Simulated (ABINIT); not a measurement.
# Converging GW for SrNiF6 (R-3m) in ABINIT

Wanted: a converged G0W0 gap of SrNiF6 (R-3m), or an estimate of the limit.

Main program and level: ABINIT 10.8.3; LDA and many-body steps on it, plane waves.

Report form: the programs' logs are mostly left out.

### Step 1. Starting point

Symmetry: R-3m, No. 166, trigonal system. The conventional cell has a = 7.074 Å, b = 7.074 Å, c = 6.656 Å, α = 90.00°, β = 90.00°, γ = 120.00°. Sr has 12 F at 2.61 to 2.72 Å nearest. Nearest to Ni lie 6 F at 1.80 Å. Nearest to F lie 1 Ni at 1.80 Å and 2 Sr at 2.61 to 2.72 Å. Farther neighbours and most contacts between anions are not listed.

The cell and positions come from the Crystallography Open Database and are kept as given unless a step says otherwise.

### Step 2. Empty states on the mesh, 2×2×2 mesh, 209 bands

This step: ABINIT 10.8.3; DFT, LDA, plane waves, norm-conserving pseudopotentials.

The sums over transitions need many empty states on a uniform mesh; this step solves for them.

run.abi reads:

```
acell 3*1.0 Angstrom
rprim 
  3.536999999979 2.042087902112 2.218666666700
  -3.536999999979 2.042087902112 2.218666666700
  -0.000000000000 -4.084175804224 2.218666666700
ntypat 3
znucl 38 28 9
natom 8
typat 1 2 3 3 3 3 3 3
xred 
  0.500000000000 0.500000000000 0.500000000000
  0.000000000000 0.000000000000 0.000000000000
  0.276000000000 0.916000000000 0.276000000000
  0.276000000000 0.276000000000 0.916000000000
  0.916000000000 0.276000000000 0.276000000000
  0.724000000000 0.084000000000 0.724000000000
  0.084000000000 0.724000000000 0.724000000000
  0.724000000000 0.724000000000 0.084000000000
pp_dirpath "pseudos"
pseudos "Sr.upf, Ni.upf, F.upf"
ecut 45
ngkpt 2 2 2
nshiftk 1
shiftk 0 0 0
kptopt 1
chksymbreak 0
iscf -2
irdden 1
istwfk *1
nband 209
nbdbuf 18
tolwfr 1e-09
nstep 60
prtvol 0
indata_prefix "in"
outdata_prefix "out"
tmpdata_prefix "tmp"
```

On the command line:

```bash
> OMP_NUM_THREADS=1 mpirun -n 4 abinit run.abi > log
```

Wall time 2.1 min (4 MPI ranks of Arm Neoverse N1, shared host); peak memory 0.54 GiB.

This step gave:

```yaml
gap: 0.9919 eV
k_of_the_valence_top: 0.5, 0.5, 0
k_of_the_conduction_bottom: 0, 0, 0
least_direct_gap: 0.9984 eV
k_points_computed: 4
lowest_point_of_the_top_converged_band_above_the_valence_top: 74.8765 eV
```

On this mesh the gap is 0.992 eV.

The density comes from a self-consistent run that is not shown.

### Step 3. Screening, 2×2×2 mesh, 54 bands, screening to 62.6 eV

The RPA dielectric matrix is built and inverted for each q.

This step: RPA screening on LDA, plane waves, norm-conserving pseudopotentials.

run.abi: that of step 2 with these lines changed.

```diff
@@ -26,10 +26,11 @@
 chksymbreak 0
-iscf -2
-irdden 1
 istwfk *1
-nband 209
-nbdbuf 18
-tolwfr 1e-09
-nstep 60
-prtvol 0
+occopt 1
+irdwfk 1
+optdriver 3
+nband 54
+ecuteps 2.3
+inclvkb 2
+awtr 1
+symchi 1
 indata_prefix "in"
```

Run time: 18 s. Hardware: 4 MPI ranks; peak memory 1 GiB; 70 s of CPU time.

This step gave:

- ε∞ with local fields, on this mesh, along the program's q direction: 3.511
- the same without local fields: 4.342
- plasma frequency: 31.68 eV
- plane waves in the screening matrix: 99

Local fields lower ε∞ by 19 %. On a Γ-centred mesh this coarse the value itself is usually too large, while a short band sum pulls it down.

### Step 4. 54 bands, 62.6 eV

The self-energy is evaluated for the states that the input lists, and the levels follow from it, in one-shot runs by the linearised quasiparticle equation.

This step: G0W0 on LDA, plane waves, norm-conserving pseudopotentials.

run.abi: that of step 3 with these lines changed.

```diff
@@ -29,8 +29,17 @@
 irdwfk 1
-optdriver 3
+optdriver 4
 nband 54
+gwcalctyp 0
+ecutsigx 45
+symsigma 1
+nkptgw 2
+kptgw 
+  0.5000000000 0.5000000000 0.0000000000
+  0.0000000000 0.0000000000 0.0000000000
+bdgw 
+  34 37
+  34 37
 ecuteps 2.3
-inclvkb 2
-awtr 1
-symchi 1
+irdscr 1
+ppmodel 1
 indata_prefix "in"
```

The job ended after 7.2 s (4 MPI ranks; peak memory 0.89 GiB; 28 s of CPU time).

Numbers from this step:

| Property | Result |
| --- | --- |
| G0W0 gap on the points computed | 3.912 eV |
| starting gap on the mesh | 0.9919 eV |
| k of the valence top | 0.5, 0.5, 0 |
| k of the conduction bottom | 0.5, 0.5, 0 |
| Z at the valence top | 0.725 |
| Z at the conduction bottom | 0.73 |
| least direct G0W0 gap on the computed points | 3.912 eV |

The gap on the mesh goes from 0.99 eV to 3.91 eV, a correction of +2.92 eV.

### Step 5. Screening, 2×2×2 mesh, 98 bands, screening to 114.3 eV

This step: RPA screening on LDA, plane waves, norm-conserving pseudopotentials.

run.abi: that of step 4 with these lines changed.

```diff
@@ -29,17 +29,8 @@
 irdwfk 1
-optdriver 4
-nband 54
-gwcalctyp 0
-ecutsigx 45
-symsigma 1
-nkptgw 2
-kptgw 
-  0.5000000000 0.5000000000 0.0000000000
-  0.0000000000 0.0000000000 0.0000000000
-bdgw 
-  34 37
-  34 37
-ecuteps 2.3
-irdscr 1
-ppmodel 1
+optdriver 3
+nband 98
+ecuteps 4.2
+inclvkb 2
+awtr 1
+symchi 1
 indata_prefix "in"
```

The job ended after 51 s (4 MPI ranks; peak memory 1.3 GiB; 3.4 min of CPU time).

This step gave:

- ε∞ with local fields, on this mesh, along the program's q direction: 3.666
- the same without local fields: 4.579
- plasma frequency: 31.68 eV
- plane waves in the screening matrix: 255

### Step 6. 98 bands, 114.3 eV

This step: G0W0 on LDA, plane waves, norm-conserving pseudopotentials.

run.abi: that of step 5 with these lines changed.

```diff
@@ -29,8 +29,17 @@
 irdwfk 1
-optdriver 3
+optdriver 4
 nband 98
+gwcalctyp 0
+ecutsigx 45
+symsigma 1
+nkptgw 2
+kptgw 
+  0.5000000000 0.5000000000 0.0000000000
+  0.0000000000 0.0000000000 0.0000000000
+bdgw 
+  34 37
+  34 37
 ecuteps 4.2
-inclvkb 2
-awtr 1
-symchi 1
+irdscr 1
+ppmodel 1
 indata_prefix "in"
```

The job ended after 12 s (4 MPI ranks; peak memory 0.98 GiB; 50 s of CPU time).

Numbers from this step:

* G0W0 gap on the points computed: 3.476 eV
* starting gap on the mesh: 0.9919 eV
* k of the valence top: 0.5, 0.5, 0
* k of the conduction bottom: 0.5, 0.5, 0
* Z at the valence top: 0.737
* Z at the conduction bottom: 0.736
* least direct G0W0 gap on the computed points: 3.476 eV

Against G0W0 in ABINIT (2×2×2 mesh, 54 bands, screening to 62.6 eV, Godby-Needs plasmon pole), the gap moves by −0.436 eV.

### Step 7. Screening, 2×2×2 mesh, 191 bands, screening to 176.9 eV

This step: RPA screening on LDA, plane waves, norm-conserving pseudopotentials.

run.abi: that of step 6 with these lines changed.

```diff
@@ -29,17 +29,8 @@
 irdwfk 1
-optdriver 4
-nband 98
-gwcalctyp 0
-ecutsigx 45
-symsigma 1
-nkptgw 2
-kptgw 
-  0.5000000000 0.5000000000 0.0000000000
-  0.0000000000 0.0000000000 0.0000000000
-bdgw 
-  34 37
-  34 37
-ecuteps 4.2
-irdscr 1
-ppmodel 1
+optdriver 3
+nband 191
+ecuteps 6.5
+inclvkb 2
+awtr 1
+symchi 1
 indata_prefix "in"
```

Wall time 2.3 min (4 MPI ranks); peak memory 1.6 GiB.

This step gave:

| Quantity | Value |
| --- | --- |
| ε∞ with local fields, on this mesh, along the program's q direction | 3.638 |
| the same without local fields | 4.635 |
| plasma frequency | 31.68 eV |
| plane waves in the screening matrix | 515 |

### Step 8. 191 bands, 176.9 eV

This step: G0W0 on LDA, plane waves, norm-conserving pseudopotentials.

run.abi: that of step 7 with these lines changed.

```diff
@@ -29,8 +29,17 @@
 irdwfk 1
-optdriver 3
+optdriver 4
 nband 191
+gwcalctyp 0
+ecutsigx 45
+symsigma 1
+nkptgw 2
+kptgw 
+  0.5000000000 0.5000000000 0.0000000000
+  0.0000000000 0.0000000000 0.0000000000
+bdgw 
+  34 37
+  34 37
 ecuteps 6.5
-inclvkb 2
-awtr 1
-symchi 1
+irdscr 1
+ppmodel 1
 indata_prefix "in"
```

It took 48 s on 4 MPI ranks; peak memory 1.3 GiB.

This step gave:

```yaml
g0w0_gap_on_the_points_computed: 3.489 eV
starting_gap_on_the_mesh: 0.9919 eV
k_of_the_valence_top: 0.5, 0.5, 0
k_of_the_conduction_bottom: 0, 0, 0
least_direct_g0w0_gap_on_the_computed_points: 3.490 eV
```

Against G0W0 in ABINIT (2×2×2 mesh, 98 bands, screening to 114.3 eV, Godby-Needs plasmon pole), the gap moves by +0.013 eV.

### Step 9. Side by side

Times are wall times on 4 MPI ranks of Arm Neoverse N1, shared host, good to a factor of about two. A run's time includes the screening step that it read.

```
                run   mesh  bands  screening cutoff (eV)  DFT gap (eV)  gap on the mesh (eV)  direct (eV)  ε∞ used     time
  54 bands, 62.6 eV  2×2×2     54                   62.6         0.992                 3.912        3.912     3.51     25 s
 98 bands, 114.3 eV  2×2×2     98                  114.3         0.992                 3.476        3.476     3.67     64 s
191 bands, 176.9 eV  2×2×2    191                  176.9         0.992                 3.489        3.490     3.64  3.1 min
```

### Step 10. Results

```
54 bands, 62.6 eV   : 3.912 eV
98 bands, 114.3 eV  : 3.476 eV
191 bands, 176.9 eV : 3.489 eV
known limits        : not at the basis limit; no spin polarisation; d states lean on the start; no spin-orbit coupling; coarse k mesh
```

**Reading.** From the first rung to the last the gap moves by −0.42 eV for 7.5 times the time. The gap turns back along the series, so no limit is drawn from it. In the G0W0 runs levels were corrected at 2 k points alone, so a gap called «on the mesh» is the least over those, and an edge elsewhere would be missed. The 2×2×2 mesh is coarse for this cell, which bears on the long-range parts of exchange and screening. The runs have no spin polarisation. For a closed low-spin shell that is the natural state; where a d or f shell is open it is a constraint, and the gap is then not the crystal's own. With d states at the gap, one-shot GW leans hard on its start. The many-body steps are scalar-relativistic: spin-orbit coupling is not in them.

[Paths, hosts, dates, memory and timing lines, banners, echoed tables and standing remarks are left out of the program output.]

[Logs are printed without paths, hosts, clocks, repeated set-up lines and the standing remarks that a program may print on its own settings, such as how far it seeks lower states.]

[Runs of the session that timed out or met a known fault of the program may be left out.]

[Hosts, paths, dates, database ids (printed as entryN), source tags and the programs' standing remarks are cut or masked in the printed files.]

[G0W0 gaps are taken among the corrected bands and points alone; a level outside them can change the order at an edge.]

[Where the unnamed code stands beside ABINIT at settings called matched, ABINIT's density can come from a denser mesh and the files from another edition; pairs whose starting gaps differed by over 0.03 eV were left out, so agreement reads better than it is.]
